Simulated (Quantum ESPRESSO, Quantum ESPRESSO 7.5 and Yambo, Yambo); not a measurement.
# TiO2 (Anatase): G0W0 with Yambo, start to end

Aim: the G0W0 gap of TiO2 (Anatase) on PBE, step by step.

Calculated with Quantum ESPRESSO 7.5 and Yambo 5.3.0; PBE and many-body steps on it, plane waves.

**What was measured.**

- Gap 3.45 eV: optical bandgap, film annealed at 520 °C; spectroscopic ellipsometry; film (polycrystalline sol-gel film on Si(100), annealed 3 h at 520 °C) (“Photocatalytic Performance of Sol-Gel Prepared TiO2 Thin Films Annealed at Various Temperatures”, 2023, pmc:10419699).

- Gap 3.3 eV: optical gap from Kubelka-Munk plot; UV-vis diffuse reflectance; powder (commercial anatase powder) (“Structure, light absorption properties and photocatalytic activity of carbon-containing titania nanocomposites synthesized via a facile sol–gel method”, 2022, pmc:9404286).

- Gap 3.18 ± 0.03 eV: direct optical gap from Kubelka-Munk plot; UV-Vis diffuse reflectance; 300 K; powder (“Effect of Ethylene Glycol: Citric Acid Molar Ratio and pH on the Morphology, Vibrational, Optical and Electronic Properties of TiO2 and CuO Powders Synthesized by Pechini Method”, 2022, pmc:9369947).

- Gap 3.98 eV: direct quasiparticle gap around Gamma; experiment quoted from earlier work; bulk crystal (anatase, value from earlier experiment) (quoted in “Giant exciton Mott density in anatase TiO2”, 2020, arxiv:2007.10051).

- Gap 3.17 eV: gap from valence band edge and flat band potential; valence-band XPS and Mott-Schottky plots; film (“Enhancement of Titania Photoanode Performance by Sandwiching Copper between Two Titania Layers”, 2020, pmc:7579609).

This is a selection; 13 further reports are not listed.

This is a report of a sequence of runs, with most program output left out.

### Step 1. Set-up

Symmetry: I4_1/amd, No. 141, tetragonal system. The conventional cell has a = 3.784 Å, b = 3.784 Å, c = 9.515 Å, α = 90.00°, β = 90.00°, γ = 90.00°. Nearest to Ti lie 6 O at 1.93 to 1.98 Å. Nearest to O lie 3 Ti at 1.93 to 1.98 Å. Farther neighbours and most contacts between anions are not listed.

The cell and positions come from the Crystallography Open Database and are kept as given unless a step says otherwise.

### Step 2. Ground state

This step: Quantum ESPRESSO 7.5; DFT, PBE, plane waves, norm-conserving pseudopotentials.

The ground-state density comes first.

Input file pw.in:

```
&control
  calculation = 'scf'
  prefix = 'x'
  outdir = 'o'
  pseudo_dir = 'pseudo'
/
&system
  ibrav = 0
  nat = 6
  ntyp = 2
  ecutwfc = 76.0
  nbnd = 31
  force_symmorphic = .true.
/
&electrons
  conv_thr = 1e-10
  electron_maxstep = 80
  mixing_beta = 0.5
/
ATOMIC_SPECIES
  Ti 47.867 Ti.upf
  O 15.999 O.upf
CELL_PARAMETERS angstrom
  -1.8921000000 1.8921000000 4.7573000000
  1.8921000000 -1.8921000000 4.7573000000
  1.8921000000 1.8921000000 -4.7573000000
ATOMIC_POSITIONS crystal
  Ti 0.0000000000 0.0000000000 0.0000000000
  Ti 0.7500000000 0.2500000000 0.5000000000
  O 0.2081000000 0.2081000000 0.0000000000
  O 0.9581000000 0.4581000000 0.5000000000
  O 0.5419000000 0.0419000000 0.5000000000
  O 0.7919000000 0.7919000000 0.0000000000
K_POINTS automatic
  8 8 8 0 0 0
```

Launch:

```console
$ OMP_NUM_THREADS=1 mpirun -n 8 pw.x -nk 8 -in pw.in > pw.out
```

Elapsed: 1.9 min, on 8 MPI ranks of Intel Xeon Platinum 8375C at 2.90GHz (Ice Lake), shared host; peak memory 0.94 GiB.

This step gave:

* total energy: -5040.0126 eV
* gap: 2.186 eV
* k of the valence top: 0, 0, 0.375
* k of the conduction bottom: 0, 0, 0
* least direct gap: 2.492 eV

The gap is indirect, with the least direct gap 0.31 eV higher.

### Step 3. Bands along the symmetry lines

Levels along a band path, at the cheap level, show where the edges lie and whether the meshes to come will hold them.

Input file pw.in:

```
&control
  calculation = 'bands'
  prefix = 'x'
  outdir = 'o'
  pseudo_dir = 'pseudo'
/
&system
  ibrav = 0
  nat = 6
  ntyp = 2
  ecutwfc = 76.0
  nbnd = 30
  force_symmorphic = .true.
/
&electrons
  conv_thr = 1e-9
  electron_maxstep = 80
  diago_full_acc = .true.
  diago_thr_init = 5e-6
/
ATOMIC_SPECIES
  Ti 47.867 Ti.upf
  O 15.999 O.upf
CELL_PARAMETERS angstrom
  -1.8921000000 1.8921000000 4.7573000000
  1.8921000000 -1.8921000000 4.7573000000
  1.8921000000 1.8921000000 -4.7573000000
ATOMIC_POSITIONS crystal
  Ti 0.0000000000 0.0000000000 0.0000000000
  Ti 0.7500000000 0.2500000000 0.5000000000
  O 0.2081000000 0.2081000000 0.0000000000
  O 0.9581000000 0.4581000000 0.5000000000
  O 0.5419000000 0.0419000000 0.5000000000
  O 0.7919000000 0.7919000000 0.0000000000
K_POINTS crystal
  76
  0.00000000 0.00000000 0.00000000 1
  0.00000000 0.00000000 0.06250000 1
  0.00000000 0.00000000 0.12500000 1
  0.00000000 0.00000000 0.18750000 1
  0.00000000 0.00000000 0.25000000 1
  0.00000000 0.00000000 0.31250000 1
  0.00000000 0.00000000 0.37500000 1
  0.00000000 0.00000000 0.43750000 1
  0.00000000 0.00000000 0.50000000 1
  0.03125000 0.03125000 0.46875000 1
  0.06250000 0.06250000 0.43750000 1
  0.09375000 0.09375000 0.40625000 1
  0.12500000 0.12500000 0.37500000 1
  0.15625000 0.15625000 0.34375000 1
  0.18750000 0.18750000 0.31250000 1
  0.21875000 0.21875000 0.28125000 1
  0.25000000 0.25000000 0.25000000 1
  0.21875000 0.28125000 0.21875000 1
  0.18750000 0.31250000 0.18750000 1
  0.15625000 0.34375000 0.15625000 1
  0.12500000 0.37500000 0.12500000 1
  0.09375000 0.40625000 0.09375000 1
  0.06250000 0.43750000 0.06250000 1
  0.03125000 0.46875000 0.03125000 1
  0.00000000 0.50000000 0.00000000 1
  0.00000000 0.43750000 0.00000000 1
  0.00000000 0.37500000 0.00000000 1
  0.00000000 0.31250000 0.00000000 1
  0.00000000 0.25000000 0.00000000 1
  0.00000000 0.18750000 0.00000000 1
  0.00000000 0.12500000 0.00000000 1
  0.00000000 0.06250000 0.00000000 1
  0.00000000 0.00000000 0.00000000 1
  0.06250000 0.06250000 -0.06250000 1
  0.12500000 0.12500000 -0.12500000 1
  0.18750000 0.18750000 -0.18750000 1
  0.25000000 0.25000000 -0.25000000 1
  0.31250000 0.31250000 -0.31250000 1
  0.37500000 0.37500000 -0.37500000 1
  0.43750000 0.43750000 -0.43750000 1
  0.50000000 0.50000000 -0.50000000 1
  0.47369330 0.52630670 -0.47369330 1
  0.44738660 0.55261340 -0.44738660 1
  0.42107990 0.57892010 -0.42107990 1
  0.39477321 0.60522679 -0.39477321 1
  0.36846651 0.63153349 -0.36846651 1
  0.34215981 0.65784019 -0.34215981 1
  0.31585311 0.68414689 -0.31585311 1
  0.28954641 0.71045359 -0.28954641 1
  -0.28954641 0.28954641 0.28954641 1
  -0.25335311 0.25335311 0.25335311 1
  -0.21715981 0.21715981 0.21715981 1
  -0.18096651 0.18096651 0.18096651 1
  -0.14477320 0.14477320 0.14477320 1
  -0.10857990 0.10857990 0.10857990 1
  -0.07238660 0.07238660 0.07238660 1
  -0.03619330 0.03619330 0.03619330 1
  0.00000000 0.00000000 0.00000000 1
  0.00000000 0.00000000 0.50000000 1
  -0.00988660 0.00988660 0.50000000 1
  -0.01977321 0.01977321 0.50000000 1
  -0.02965981 0.02965981 0.50000000 1
  -0.03954642 0.03954642 0.50000000 1
  -0.04943302 0.04943302 0.50000000 1
  -0.05931962 0.05931962 0.50000000 1
  -0.06920623 0.06920623 0.50000000 1
  -0.07909283 0.07909283 0.50000000 1
  0.50000000 0.50000000 -0.07909283 1
  0.50000000 0.50000000 -0.13170623 1
  0.50000000 0.50000000 -0.18431962 1
  0.50000000 0.50000000 -0.23693302 1
  0.50000000 0.50000000 -0.28954642 1
  0.50000000 0.50000000 -0.34215981 1
  0.50000000 0.50000000 -0.39477321 1
  0.50000000 0.50000000 -0.44738660 1
  0.50000000 0.50000000 -0.50000000 1
```

Wall time 24 s (8 MPI ranks); peak memory 0.66 GiB.

This step gave:

* gap: 2.141 eV
* k of the valence top: 0, 0, 0.4375
* k of the conduction bottom: 0, 0, 0
* least direct gap: 2.492 eV

The gap is 2.141 eV, −0.045 eV from the run before at this level.

Electronic bands along the path, in eV, zero at the top of the highest filled band:

```tsv
point	band 21	band 22	band 23	band 24	band 25	band 26	band 27	band 28
Γ	-0.78	-0.78	-0.48	-0.48	2.14	2.89	4.02	4.02
halfway	-1.84	-0.96	-0.61	-0.25	3.01	3.16	3.54	3.77
X	-2.07	-2.07	-0.05	-0.05	3.38	3.38	3.85	3.85
halfway	-1.81	-1.81	-0.14	-0.14	3.45	3.45	3.78	3.78
P	-1.60	-1.60	-0.24	-0.24	3.61	3.61	3.64	3.64
halfway	-1.90	-0.97	-0.60	-0.35	3.18	3.32	3.71	3.73
N	-1.96	-0.95	-0.86	-0.65	3.27	3.58	3.60	3.70
halfway	-1.35	-0.80	-0.80	-0.53	3.00	3.26	3.36	3.64
Γ	-0.78	-0.78	-0.48	-0.48	2.14	2.89	4.02	4.02
halfway	-1.08	-1.08	-0.25	-0.25	2.24	2.77	3.86	3.86
M	-1.27	-1.27	-0.14	-0.14	2.50	2.50	3.81	3.81
halfway	-1.31	-0.72	-0.61	-0.57	2.76	3.23	3.44	3.58
S	-1.20	-0.94	-0.91	-0.84	3.24	3.52	3.60	3.66
jump to S0	-1.20	-0.94	-0.91	-0.84	3.24	3.52	3.60	3.66
halfway	-1.49	-0.92	-0.84	-0.58	3.15	3.34	3.37	3.66
Γ	-0.78	-0.78	-0.48	-0.48	2.14	2.89	4.02	4.02
jump to X	-2.07	-2.07	-0.05	-0.05	3.38	3.38	3.85	3.85
halfway	-2.02	-2.02	-0.06	-0.06	3.37	3.37	3.83	3.83
R	-1.91	-1.91	-0.09	-0.09	3.35	3.35	3.79	3.79
jump to G	-1.91	-1.91	-0.09	-0.09	3.35	3.35	3.79	3.79
halfway	-1.09	-1.09	-0.53	-0.53	3.08	3.08	3.58	3.58
M	-1.27	-1.27	-0.14	-0.14	2.50	2.50	3.81	3.81
```

### Step 4. Empty states on the mesh, 4×4×4 mesh, 78 bands

The sums over transitions need many empty states on a uniform mesh; this step solves for them.

Input file pw.in:

```
&control
  calculation = 'nscf'
  prefix = 'x'
  outdir = 'o'
  pseudo_dir = 'pseudo'
/
&system
  ibrav = 0
  nat = 6
  ntyp = 2
  ecutwfc = 76.0
  nbnd = 78
  force_symmorphic = .true.
/
&electrons
  conv_thr = 1e-9
  electron_maxstep = 80
  diago_full_acc = .true.
  diago_thr_init = 5e-6
/
ATOMIC_SPECIES
  Ti 47.867 Ti.upf
  O 15.999 O.upf
CELL_PARAMETERS angstrom
  -1.8921000000 1.8921000000 4.7573000000
  1.8921000000 -1.8921000000 4.7573000000
  1.8921000000 1.8921000000 -4.7573000000
ATOMIC_POSITIONS crystal
  Ti 0.0000000000 0.0000000000 0.0000000000
  Ti 0.7500000000 0.2500000000 0.5000000000
  O 0.2081000000 0.2081000000 0.0000000000
  O 0.9581000000 0.4581000000 0.5000000000
  O 0.5419000000 0.0419000000 0.5000000000
  O 0.7919000000 0.7919000000 0.0000000000
K_POINTS automatic
  4 4 4 0 0 0
```

Launch:

```console
$ OMP_NUM_THREADS=1 mpirun -n 8 pw.x -nk 4 -in pw.in > pw.out
```

The job ended after 15 s (8 MPI ranks; peak memory 0.6 GiB; 1.9 min of CPU time).

This step gave:

- gap: 2.189 eV
- k of the valence top: 0, 0, -0.5
- k of the conduction bottom: 0, 0, 0
- least direct gap: 2.492 eV
- k points computed: 13
- lowest point of the top converged band, above the valence top: 40.82 eV

On this mesh the gap is 2.189 eV.

### Step 5. Conversion and set-up

This step: Yambo 5.3.0; conversion and set-up on PBE, plane waves, norm-conserving pseudopotentials.

The states are converted to the many-body program's format and the q mesh is built.

Launch:

```console
$ (cd o/x.save; p2y > p2y.log; mv SAVE ../..); yambo > setup.log
```

### Step 6. Screening and self-energy, 4×4×4 mesh, 78 bands, screening to 95.2 eV

Now the one-shot GW correction: screening in the RPA, then the self-energy of the levels asked for.

This step: G0W0 on PBE, plane waves, norm-conserving pseudopotentials.

Input file gw1.in:

```
HF_and_locXC
gw0
dyson
ppa
em1d
rim_cut
RandQpts= 1000000
RandGvec= 1 RL
EXXRLvcs= 76 Ry
VXCRLvcs= 304 Ry
Chimod= "HARTREE"
% BndsRnXp
 1 | 78 |
%
NGsBlkXp= 7 Ry
% LongDrXp
 1 | 1 | 1 |
%
% GbndRnge
 1 | 78 |
%
DysSolver= "n"
ExtendOut
PPAPntXp= 27.21138 eV
% QPkrange
 3 | 3 | 23 | 26 |
 1 | 1 | 23 | 26 |
 9 | 9 | 23 | 26 |
%
```

Launch:

```console
$ OMP_NUM_THREADS=2 mpirun -n 4 yambo -F gw1.in -J gw1 -C gw1 > gw1.log
```

This step gave:

| Quantity | Value |
| --- | --- |
| G0W0 gap on the points computed | 3.719 eV |
| starting gap on the mesh | 2.189 eV |
| k of the valence top | 0, 0, -0.5 |
| k of the conduction bottom | 0, 0, 0 |
| least direct G0W0 gap on the computed points | 4.043 eV |
| Z at the valence top | 0.7601 |
| Z at the conduction bottom | 0.7812 |

The gap on the mesh goes from 2.19 eV to 3.72 eV, a correction of +1.53 eV.

Limits: finite bands, cutoff and mesh. v1 is the top filled band, c1 the lowest empty one. The levels before and after the correction (eV, zero at the valence-band top of each column):

```tsv
	conduction bottom	valence top
Kohn-Sham	2.19	0.00
G0W0	3.72	0.00
```

```tsv
	level	energy (eV)
Kohn-Sham	Γ v2-v1	-0.429
Kohn-Sham	Γ c1	2.189
Kohn-Sham	Γ c2	2.935
Kohn-Sham	(0 0 -0.5) v2-v1	0.000
Kohn-Sham	(0 0 -0.5) c1-c2	3.429
G0W0	Γ v2-v1	-0.513
G0W0	Γ c1	3.719
G0W0	Γ c2	4.655
G0W0	(0 0 -0.5) v2-v1	0.000
G0W0	(0 0 -0.5) c1-c2	5.236
```

### Step 7. Where the time went

Times are wall times on the hardware named with each run, good to a factor of about two.

```tsv
step	time	memory (GiB)
ground state	1.9 min	0.94
bands along the symmetry lines	24 s	0.66
empty states on the mesh	15 s	0.6
```

### Step 8. Outcome

```json
{
 "PBE gap": "2.14 eV, indirect",
 "G0W0 gap on the mesh": "3.72 eV",
 "G0W0 gap over the zone (rigid shift)": "3.67 eV",
 "GW settings": "4×4×4 mesh, 78 bands, screening to 95.2 eV, Godby-Needs plasmon pole",
 "known limits": "not at the basis limit"
}
```

In words: G0W0 moves the gap on the mesh from 2.19 eV to 3.72 eV (+1.53 eV), with Z of 0.76 and 0.78 at the edges. The mesh misses the band edges by 0.05 eV in all; a rigid shift gives 3.67 eV for the zone. Only 3 of the mesh's irreducible points were corrected, so a valley elsewhere could overtake. The dearest step here is «screening and self-energy». Against experiment, by G0W0@PBE: the gap of 3.67 eV lies +0.22 eV from the measured 3.45 eV (optical, 2023); the gap of 3.67 eV lies +0.37 eV from the measured 3.3 eV (optical, 2022); the direct gap of 4.04 eV lies +0.86 eV from the measured 3.18 ± 0.03 eV (direct, 300 K, 2022); the direct gap of 4.04 eV lies +0.06 eV from the measured 3.98 eV (electronic, quoted 2020); the gap of 3.67 eV lies +0.50 eV from the measured 3.17 eV (kind not stated, 2020). An exciton line or allowed optical edge lies below the quasiparticle gap by the binding energy; a forbidden edge can push the onset above it. The calculation has static nuclei and no excitons; a measured gap holds zero-point and thermal motion, which mostly lowers it. Bands and cutoff are finite, so the gap is not at the basis limit. The miss can reach some tenths of an eV and take either sign; the mesh is an error of its own. In the G0W0 run levels were corrected at 3 k points alone, so a gap called «on the mesh» is the least over those, and an edge elsewhere would be missed.

[Paths, hosts, dates, memory and timing lines, banners, echoed tables and standing remarks are left out of the program output.]

[Logs are printed without paths, hosts, clocks, repeated set-up lines and the standing remarks that a program may print on its own settings, such as how far it seeks lower states.]

[Runs of the session that timed out or met a known fault of the program may be left out.]

[Hosts, paths, dates, database ids (printed as entryN), source tags and the programs' standing remarks are cut or masked in the printed files.]
